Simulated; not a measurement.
# YB6 (Pm-3m): phonons up a ladder of methods

Wanted: the same phonon run on YB6 (Pm-3m) at several levels of theory.

Main program and level: unnamed code; DFT PBEsol, scalar-relativistic, plane waves, PAW, in the first sound run; inputs show where later runs differ.

Report form: the programs' logs are mostly left out.

The database entry behind the starting cell differs from later determinations by our own check (about 0.3 % long, ideal inner coordinate), so it need not match the best structure at ambient conditions.

## 1. The starting structure

Symmetry: Pm-3m, No. 221, cubic system. Conventional cell: a = 4.113 Å, b = 4.113 Å, c = 4.113 Å, α = 90.00°, β = 90.00°, γ = 90.00°. Y has 24 B at 3.03 Å nearest. B has 6 B at 1.70 to 2.41 Å and 4 Y at 3.03 Å nearest. Farther neighbours are not listed.

## 2. Coarse relaxation

The start is far from rest, so a relaxation with loose tolerances brings it close first.

Input file input.yaml:

```yaml
crystal:
  lattice:
    - [4.113, 0.0, 0.0]
    - [0.0, 4.113, 0.0]
    - [0.0, 0.0, 4.113]
  atoms:
    - { symbol: "Y", position: [0.0, 0.0, 0.0] }
    - { symbol: B, position: [0.207, 0.5, 0.5] }
    - { symbol: B, position: [0.5, 0.207, 0.5] }
    - { symbol: B, position: [0.793, 0.5, 0.5] }
    - { symbol: B, position: [0.5, 0.793, 0.5] }
    - { symbol: B, position: [0.5, 0.5, 0.207] }
    - { symbol: B, position: [0.5, 0.5, 0.793] }
kpoints:
  mp_grid: { grid: [6, 6, 6] }
hamiltonian:
  xc: pbesol
scf:
  occupations: { method: gaussian, width: 0.1 }
output:
  forces: true
  stress: true
  eigenvalues: true
relax:
  adjacent_minimum: "off"
  f_tol: 0.05
  max_steps: 80
  cell: { stress_tol: 0.5 }
```

Run with:

```bash
> dft run input.yaml --threads 4 --pin off --max-ram 16384MiB --backend cpu --events-out ev --progress --plain --runs-dir out
```

Wall time 3.4 s (4 threads of Arm Neoverse V1, shared host); peak memory 0.37 GiB.

Step by step:

```tsv
step	energy less that of the first step (eV)	largest force component (eV/Å)	pressure (GPa)	volume (Å³)
1	0.0000	2.1727	-1.96	69.58
2	-0.1994	0.9831	1.68	67.43
3	-0.2381	0.0224	0.98	67.37
4	-0.2386	0.0053	-0.02	67.74
5*	-0.2362	0.0059	-0.08	67.74
```

Relaxation steps marked * repeat the geometry before them on a plane-wave basis chosen anew for their cell, so energy and pressure can jump there.

Forces are held to the 48 operations that the run works with; a distortion that breaks them can't arise in this run.

```tsv
conventional cell, symmetrised	before	after	change
a (Å)	4.113	4.076	-0.9 %
b (Å)	4.113	4.076	-0.9 %
c (Å)	4.113	4.076	-0.9 %
volume (Å³/atom)	9.94	9.68	-2.6 %
```

The atoms that moved most (Å, as changes of fractional coordinates times the final cell):

```tsv
atom	dx	dy	dz	length
B2	-0.033	0.000	0.000	0.033
B3	0.000	-0.033	0.000	0.033
B4	0.033	0.000	0.000	0.033
B5	0.000	0.033	0.000	0.033
B7	0.000	0.000	0.033	0.033
B6	0.000	0.000	-0.033	0.033
```

This step gave:

```yaml
pressure: -0.07997 GPa
volume_per_atom: 9.677 Å³
gap_on_the_k_mesh: 0 eV
```

In this step the volume went from 9.94 to 9.68 Å³/atom.

## 3. Relaxation

Harmonic phonons are second derivatives at a point where the forces vanish, and they are wanted at zero stress, so atoms and cell are relaxed first.

Input file input.yaml:

```yaml
crystal:
  lattice:
    - [4.0764313952, 0.0, 0.0]
    - [0.0, 4.0764313952, 0.0]
    - [0.0, 0.0, 4.0764313952]
  atoms:
    - { symbol: "Y", position: [0.0, 0.0, 0.0] }
    - { symbol: B, position: [0.1989111067, 0.5, 0.5] }
    - { symbol: B, position: [0.5, 0.1989111067, 0.5] }
    - { symbol: B, position: [0.8010888933, 0.5, 0.5] }
    - { symbol: B, position: [0.5, 0.8010888933, 0.5] }
    - { symbol: B, position: [0.5, 0.5, 0.1989111067] }
    - { symbol: B, position: [0.5, 0.5, 0.8010888933] }
kpoints:
  mp_grid: { grid: [10, 10, 10] }
hamiltonian:
  xc: pbesol
scf:
  occupations: { method: gaussian, width: 0.1 }
output:
  forces: true
  stress: true
  eigenvalues: true
  write_density: true
  write_potential: true
  elf: true
  volumetric_format: npy
relax:
  adjacent_minimum: "off"
  f_tol: 0.005
  max_steps: 80
  cell: { stress_tol: 0.05 }
```

It took 6.7 s on 4 threads; peak memory 0.42 GiB.

Little changed from the start: no atom moved by 0.005 Å and no cell edge by 0.1 %.

Numbers from this step:

```
pressure        : 0.008491 GPa
volume per atom : 9.670 Å³
```

Valence density in the ac plane at fractional y = 0.500, with atoms of B within 0.2 Å of it. It is the smooth field of the valence electrons, not physical close to the nuclei.

Ten even steps from '0' (0.1 e/Å³) to '9' (1.0 e/Å³), each cell a mean:
```
00012589741000
00013566642100
00124643553210
12235766764321
44557777776544
77667765677567
99437754576369
88557755676468
55567777777655
22346777775432
11124653653211
00013554652100
00012589742000
00012589741000
```
Columns run along a (4.1 Å), rows up along c (4.1 Å). Atoms in or near the plane, at fractional coordinates: B at (0.20, 0.50), B at (0.80, 0.50), B at (0.50, 0.20), B at (0.50, 0.80).

ELF in the ac plane at fractional y = 0.500, with atoms of B within 0.2 Å of it. It is the smooth field of the valence electrons, not physical close to the nuclei.

Ten even steps from '0' (0.00) to '9' (0.94), each cell a mean:
```
11236888875311
11245532455321
33456400156533
55568621477655
87458754687557
97225643564148
97002432341028
97104533452038
87447754676458
76568742588656
34466400256543
22345410245422
11246777775311
11237899985311
```
Columns run along a (4.1 Å), rows up along c (4.1 Å). Atoms in or near the plane, at fractional coordinates: B at (0.20, 0.50), B at (0.80, 0.50), B at (0.50, 0.20), B at (0.50, 0.80).

Electrostatic potential energy in the ac plane at fractional y = 0.500, with atoms of B within 0.2 Å of it. With pseudopotentials it is smooth inside the atoms' cores, unlike the true potential.

Ten even steps from '0' (-52 eV) to '9' (13 eV), each cell a mean:
```
99999865789999
99999621379999
99998500269999
99998621379999
98667866787678
86225788873237
74003788861015
85103788862026
98557877786568
99888733578899
99998500269999
99998510269999
99999854689999
99999987899999
```
Columns run along a (4.1 Å; values clipped at the 3rd and 97th percentile), rows up along c (4.1 Å). Atoms in or near the plane, at fractional coordinates: B at (0.20, 0.50), B at (0.80, 0.50), B at (0.50, 0.20), B at (0.50, 0.80).

In this step the volume went from 9.68 to 9.67 Å³/atom.

## 4. Tight relaxation

Phonons need a cell at rest on their own settings, so the relaxation is repeated with tight tolerances on forces and stress, using the mesh and the filling of the phonon run that follows.

Input file input.yaml:

```yaml
crystal:
  lattice:
    - [4.0754436935, 0.0, 0.0]
    - [0.0, 4.0754436935, 0.0]
    - [0.0, 0.0, 4.0754436935]
  atoms:
    - { symbol: "Y", position: [0.0, 0.0, 0.0] }
    - { symbol: B, position: [0.1988113177, 0.5, 0.5] }
    - { symbol: B, position: [0.5, 0.1988113177, 0.5] }
    - { symbol: B, position: [0.8011886823, 0.5, 0.5] }
    - { symbol: B, position: [0.5, 0.8011886823, 0.5] }
    - { symbol: B, position: [0.5, 0.5, 0.1988113177] }
    - { symbol: B, position: [0.5, 0.5, 0.8011886823] }
kpoints:
  mp_grid: { grid: [12, 12, 12] }
hamiltonian:
  xc: pbesol
scf:
  occupations: { method: methfessel_paxton, width: 0.2 }
output:
  forces: true
  stress: true
  eigenvalues: true
relax:
  adjacent_minimum: "off"
  f_tol: 0.001
  max_steps: 60
  cell: { stress_tol: 0.01 }
```

The job ended after 7.9 s (4 threads; peak memory 0.44 GiB).

Little changed from the start: no atom moved by 0.005 Å and no cell edge by 0.1 %.

This step gave:

```
pressure        : -7.01e-4 GPa
volume per atom : 9.671 Å³
```

The largest force component left is 0.063 meV/Å and the pressure is -0.001 GPa, within the tolerances set. The cell now holds 9.67 Å³/atom.

## 5. Phonons at this level, cutoff 420 eV, level PBEsol, PAW

Phonons at the base level, against which the other rungs are read.

Input file input.yaml:

```yaml
crystal:
  lattice:
    - [4.0755295568, 0.0, 0.0]
    - [0.0, 4.0755295568, 0.0]
    - [0.0, 0.0, 4.0755295568]
  atoms:
    - { symbol: "Y", position: [0.0, 0.0, 0.0] }
    - { symbol: B, position: [0.1987990666, 0.5, 0.5] }
    - { symbol: B, position: [0.5, 0.1987990666, 0.5] }
    - { symbol: B, position: [0.8012009334, 0.5, 0.5] }
    - { symbol: B, position: [0.5, 0.8012009334, 0.5] }
    - { symbol: B, position: [0.5, 0.5, 0.1987990666] }
    - { symbol: B, position: [0.5, 0.5, 0.8012009334] }
kpoints:
  mp_grid: { grid: [12, 12, 12] }
hamiltonian:
  xc: pbesol
scf:
  occupations: { method: methfessel_paxton, width: 0.2 }
output:
  eigenvalues: true
phonons:
  method: dfpt
```

Run time: 47 s. Hardware: 4 threads; peak memory 1.9 GiB.

This step gave:

```
sum-rule residual before enforcement                    : 1.98e-5 eV/Å²
point group                                             : m-3m
highest optical mode at the zone centre (no LO-TO term) : 1364 cm⁻¹
lowest optical zone-centre mode                         : 106.3 cm⁻¹
```

Patterns of degenerate modes are one choice out of their space. The modes at Γ (shares of kinetic energy by element, %):

```tsv
mode	frequency (cm⁻¹)	symmetry	Y %	B %
1	0.0	acoustic	58	42
2	0.0	acoustic	58	42
3	0.0	acoustic	58	42
4	106.3	T1u	42	58
5	106.3	T1u	42	58
6	106.3	T1u	42	58
7	520.9	T2u	0	100
8	520.9	T2u	0	100
9	520.9	T2u	0	100
10	544.8	T1g	0	100
11	544.8	T1g	0	100
12	544.8	T1g	0	100
13	721.5	T2g	0	100
14	721.5	T2g	0	100
15	721.5	T2g	0	100
16	881.6	T1u	0	100
17	881.6	T1u	0	100
18	881.6	T1u	0	100
19	1207.5	Eg	0	100
20	1207.5	Eg	0	100
21	1363.6	A1g	0	100
```

Displacements in mode 4 (106.3 cm⁻¹), the largest set to 1:
```
Y1  -0.05  0.07  0.71
B2   0.07 -0.09 -0.96
B3   0.06 -0.10 -0.96
B4   0.07 -0.09 -0.96
B5   0.06 -0.10 -0.96
B6   0.06 -0.09 -1.00
B7   0.06 -0.09 -1.00
```

Displacements in mode 14 (721.5 cm⁻¹), the largest set to 1:
```
Y1   0.00  0.00  0.00
B2   0.00 -0.60  1.00
B3  -0.60  0.00  0.75
B4   0.00  0.60 -1.00
B5   0.60  0.00 -0.75
B6   1.00  0.75  0.00
B7  -1.00 -0.75  0.00
```

Acoustic zeros apart, the lowest mode solved is real, 106 cm⁻¹.

## 6. Relaxation at the next level, cutoff 420 eV, level LDA, PAW

LDA is the simplest rung. It overbinds, so a smaller cell is to be expected. The cell is relaxed at this level first, starting from the base cell; the level goes from PBEsol, PAW to LDA, PAW.

This step: DFT LDA, scalar-relativistic, plane waves, PAW.

Edit input.yaml of step 5 so:

```diff
@@ -16,3 +16,3 @@
 hamiltonian:
-  xc: pbesol
+  xc: lda
 scf:
@@ -20,4 +20,9 @@
 output:
+  forces: true
+  stress: true
   eigenvalues: true
-phonons:
-  method: dfpt
+relax:
+  adjacent_minimum: "off"
+  f_tol: 0.001
+  max_steps: 60
+  cell: { stress_tol: 0.01 }
```

The job ended after 14 s (4 threads; peak memory 0.44 GiB; 52 s of CPU time).

Step by step:

```tsv
step	energy less that of the first step (eV)	largest force component (eV/Å)	pressure (GPa)	volume (Å³)
1	0.0000	0.1545	-4.66	67.69
2	-0.0234	0.1726	-1.74	66.58
3	-0.0286	0.0386	0.02	65.98
4	-0.0286	0.0026	0.01	66.00
5	-0.0286	0.0000	0.00	66.00
6*	-0.0258	0.0008	-0.05	66.00
7	-0.0258	0.0002	0.00	65.98
8*	-0.0258	0.0002	0.00	65.98
```

Relaxation steps marked * repeat the geometry before them on a plane-wave basis chosen anew for their cell, so energy and pressure can jump there.

Forces are held to the 48 operations that the run works with; a distortion that breaks them can't arise in this run.

```tsv
conventional cell, symmetrised	before	after	change
a (Å)	4.076	4.041	-0.9 %
b (Å)	4.076	4.041	-0.9 %
c (Å)	4.076	4.041	-0.9 %
volume (Å³/atom)	9.67	9.43	-2.5 %
```

Final coordinates:

```
Y B
1.0
     4.04082    0.00000    0.00000
     0.00000    4.04082    0.00000
     0.00000    0.00000    4.04082
Y B
1 6
Direct
  0.00000 0.00000 0.00000
  0.19900 0.50000 0.50000
  0.50000 0.19900 0.50000
  0.80100 0.50000 0.50000
  0.50000 0.80100 0.50000
  0.50000 0.50000 0.19900
  0.50000 0.50000 0.80100
```

Numbers from this step:

| Property | Result |
| --- | --- |
| pressure | -0.001412 GPa |
| volume per atom | 9.426 Å³ |

The volume is 9.43 Å³/atom, -2.5 % against the base level.

## 7. Phonons at this level, cutoff 420 eV, level LDA, PAW

Phonons at this level's own cell.

Input file input.yaml:

```yaml
crystal:
  lattice:
    - [4.0408165958, 0.0, 0.0]
    - [0.0, 4.0408165958, 0.0]
    - [0.0, 0.0, 4.0408165958]
  atoms:
    - { symbol: "Y", position: [0.0, 0.0, 0.0] }
    - { symbol: B, position: [0.1989982955, 0.5, 0.5] }
    - { symbol: B, position: [0.5, 0.1989982955, 0.5] }
    - { symbol: B, position: [0.8010017045, 0.5, 0.5] }
    - { symbol: B, position: [0.5, 0.8010017045, 0.5] }
    - { symbol: B, position: [0.5, 0.5, 0.1989982955] }
    - { symbol: B, position: [0.5, 0.5, 0.8010017045] }
kpoints:
  mp_grid: { grid: [12, 12, 12] }
hamiltonian:
  xc: lda
scf:
  occupations: { method: methfessel_paxton, width: 0.2 }
output:
  eigenvalues: true
phonons:
  method: dfpt
```

It took 45 s on 4 threads; peak memory 1.9 GiB; 2.8 min of CPU time.

Patterns of degenerate modes are one choice out of their space. The modes at Γ (shares of kinetic energy by element, %):

```tsv
mode	frequency (cm⁻¹)	symmetry	Y %	B %
1	0.0	acoustic	58	42
2	0.0	acoustic	58	42
3	0.0	acoustic	58	42
4	112.7	T1u	42	58
5	112.7	T1u	42	58
6	112.7	T1u	42	58
7	532.5	T2u	0	100
8	532.5	T2u	0	100
9	532.5	T2u	0	100
10	556.8	T1g	0	100
11	556.8	T1g	0	100
12	556.8	T1g	0	100
13	736.6	T2g	0	100
14	736.6	T2g	0	100
15	736.6	T2g	0	100
16	898.5	T1u	0	100
17	898.5	T1u	0	100
18	898.5	T1u	0	100
19	1229.2	Eg	0	100
20	1229.2	Eg	0	100
21	1388.5	A1g	0	100
```

The highest optical mode at the zone centre (no LO-TO term) is 1388.5 cm⁻¹, +25.0 cm⁻¹ against the base run, at a volume -2.5 % from the base. Acoustic zeros apart, the lowest mode solved is real, 113 cm⁻¹.

## 8. Relaxation at the next level, cutoff 500 eV, level r2SCAN, PAW

The meta-GGA r2SCAN uses the kinetic energy density and often gives cells nearer experiment than a GGA. The cell is relaxed at this level first, starting from the base cell; the level goes from PBEsol, PAW to r2SCAN, PAW, with a cutoff of 500 eV.

This step: DFT r2SCAN, scalar-relativistic, plane waves, PAW.

Input file input.yaml:

```yaml
crystal:
  lattice:
    - [4.0755295568, 0.0, 0.0]
    - [0.0, 4.0755295568, 0.0]
    - [0.0, 0.0, 4.0755295568]
  atoms:
    - { symbol: "Y", position: [0.0, 0.0, 0.0] }
    - { symbol: B, position: [0.1987990666, 0.5, 0.5] }
    - { symbol: B, position: [0.5, 0.1987990666, 0.5] }
    - { symbol: B, position: [0.8012009334, 0.5, 0.5] }
    - { symbol: B, position: [0.5, 0.8012009334, 0.5] }
    - { symbol: B, position: [0.5, 0.5, 0.1987990666] }
    - { symbol: B, position: [0.5, 0.5, 0.8012009334] }
kpoints:
  mp_grid: { grid: [12, 12, 12] }
hamiltonian:
  xc: r2scan
scf:
  occupations: { method: methfessel_paxton, width: 0.2 }
output:
  forces: true
  stress: true
  eigenvalues: true
relax:
  adjacent_minimum: "off"
  f_tol: 0.001
  max_steps: 60
  cell: { stress_tol: 0.01 }
```

Run time: 21 s. Hardware: 4 threads; peak memory 0.58 GiB; 82 s of CPU time.

The steps of the relaxation:

```tsv
step	energy less that of the first step (eV)	largest force component (eV/Å)	pressure (GPa)	volume (Å³)
1	0.0000	0.0023	1.83	67.69
2	-0.0034	0.0357	0.59	68.17
3	-0.0038	0.0175	0.04	68.37
4	-0.0038	0.0040	0.00	68.38
5	-0.0038	0.0001	0.00	68.38
6*	-0.0039	0.0001	0.00	68.38
```

Relaxation steps marked * repeat the geometry before them on a plane-wave basis chosen anew for their cell, so energy and pressure can jump there.

The run keeps the 48 symmetry operations that it works with, so distortions that break them were not tested.

```tsv
conventional cell, symmetrised	before	after	change
a (Å)	4.076	4.089	+0.3 %
b (Å)	4.076	4.089	+0.3 %
c (Å)	4.076	4.089	+0.3 %
volume (Å³/atom)	9.67	9.77	+1.0 %
```

This step gave:

```yaml
pressure: 0.001311 GPa
volume_per_atom: 9.768 Å³
```

The volume is 9.77 Å³/atom, +1.0 % against the base level.

The cell grew by 1.0 % in volume.

## 9. Phonons at this level, cutoff 500 eV, level r2SCAN, PAW

Input file input.yaml:

```yaml
crystal:
  lattice:
    - [4.089224018, 0.0, 0.0]
    - [0.0, 4.089224018, 0.0]
    - [0.0, 0.0, 4.089224018]
  atoms:
    - { symbol: "Y", position: [0.0, 0.0, 0.0] }
    - { symbol: B, position: [0.1989322433, 0.5, 0.5] }
    - { symbol: B, position: [0.5, 0.1989322433, 0.5] }
    - { symbol: B, position: [0.8010677567, 0.5, 0.5] }
    - { symbol: B, position: [0.5, 0.8010677567, 0.5] }
    - { symbol: B, position: [0.5, 0.5, 0.1989322433] }
    - { symbol: B, position: [0.5, 0.5, 0.8010677567] }
kpoints:
  mp_grid: { grid: [12, 12, 12] }
hamiltonian:
  xc: r2scan
scf:
  occupations: { method: methfessel_paxton, width: 0.2 }
output:
  eigenvalues: true
phonons:
  method: dfpt
```

Elapsed: 3.7 min, on 4 threads; peak memory 3.6 GiB.

Patterns of degenerate modes are one choice out of their space. The modes at Γ (shares of kinetic energy by element, %):

```tsv
mode	frequency (cm⁻¹)	symmetry	Y %	B %
1	0.0	acoustic	58	42
2	0.0	acoustic	58	42
3	0.0	acoustic	58	42
4	117.1	T1u	42	58
5	117.1	T1u	42	58
6	117.1	T1u	42	58
7	518.4	T2u	0	100
8	518.4	T2u	0	100
9	518.4	T2u	0	100
10	577.1	T1g	0	100
11	577.1	T1g	0	100
12	577.1	T1g	0	100
13	718.0	T2g	0	100
14	718.0	T2g	0	100
15	718.0	T2g	0	100
16	888.6	T1u	0	100
17	888.6	T1u	0	100
18	888.6	T1u	0	100
19	1195.8	Eg	0	100
20	1195.8	Eg	0	100
21	1345.8	A1g	0	100
```

The highest optical mode at the zone centre (no LO-TO term) is 1345.8 cm⁻¹, -17.8 cm⁻¹ against the base run, at a volume +1.0 % from the base. Acoustic zeros apart, the lowest mode solved is real, 117 cm⁻¹.

## 10. Side by side

Times are for 4 threads of Arm Neoverse V1, shared host. Results by setting:

```tsv
no.	level	highest optical mode at the zone centre (no LO-TO term) (cm⁻¹)	volume per atom (Å³)	lowest optical zone-centre mode (cm⁻¹)	time	memory (GiB)
1	PBEsol, PAW	1364	9.671	106.3	47 s	1.9
2	LDA, PAW	1389	9.426	112.7	45 s	1.9
3	r2SCAN, PAW	1346	9.768	117.1	3.7 min	3.6
```

## 11. The ladder

All rungs together, with their cost.

Cost is the CPU time of the rung's last relaxation and its phonon run. Ladder, by row:

```tsv
level	volume (Å³/atom)	gap on mesh (eV)	highest optical mode at Γ (cm⁻¹)	lowest solved mode, acoustic zeros apart (cm⁻¹)	highest frequency (cm⁻¹)	zero-point energy (eV/cell)	mean ε∞	core-minutes
PBEsol, PAW	9.671	0	1364	106.3	–	–	–	3.5
LDA, PAW	9.426	0	1388	112.7	–	–	–	3.7
r2SCAN, PAW	9.768	0	1346	117.1	–	–	–	16.1
```

## 12. Outcome

```
highest optical mode at the zone centre (no LO-TO term), PBEsol, PAW : 1364 cm⁻¹
highest optical mode at the zone centre (no LO-TO term), LDA, PAW    : 1389 cm⁻¹
highest optical mode at the zone centre (no LO-TO term), r2SCAN, PAW : 1346 cm⁻¹
```

What this shows: By the CPU time of the phonon run, the cheapest rung within 2 % of the dearest one (r2SCAN, PAW, 1346 cm⁻¹) in this frequency is PBEsol, PAW (1364 cm⁻¹). Cost alone does not say which rung is right; that takes a measurement or a higher method. Across the rungs the highest optical mode at the zone centre (no LO-TO term) spans 1346 cm⁻¹ (r2SCAN, PAW) to 1389 cm⁻¹ (LDA, PAW), a spread of 3.1 % of the base value, while the cell spans 9.43 (LDA, PAW) to 9.77 Å³/atom (r2SCAN, PAW). Rung by rung, a larger cell goes with a softer mode, which suggests that volume drives much of the spread. The phonon runs cost from 2.8 min (LDA, PAW) to 15 min (r2SCAN, PAW) of CPU time. The lowest optical mode at Γ spans 106 cm⁻¹ (PBEsol, PAW) to 117 cm⁻¹ (r2SCAN, PAW). With no gap, or one that is small against the smearing, the frequencies hang on the k mesh and the smearing, most of all near Kohn anomalies. The phonon runs are without spin polarisation, although the cell has an odd electron count. These are harmonic frequencies at zero temperature: anharmonic shifts, linewidths and thermal expansion are left out.

[Logs are printed without paths, hosts, clocks, repeated set-up lines and the standing remarks that a program may print on its own settings, such as how far it seeks lower states.]

[Hosts, paths, dates, database ids (printed as entryN), source tags and the programs' standing remarks are cut or masked in the printed files.]
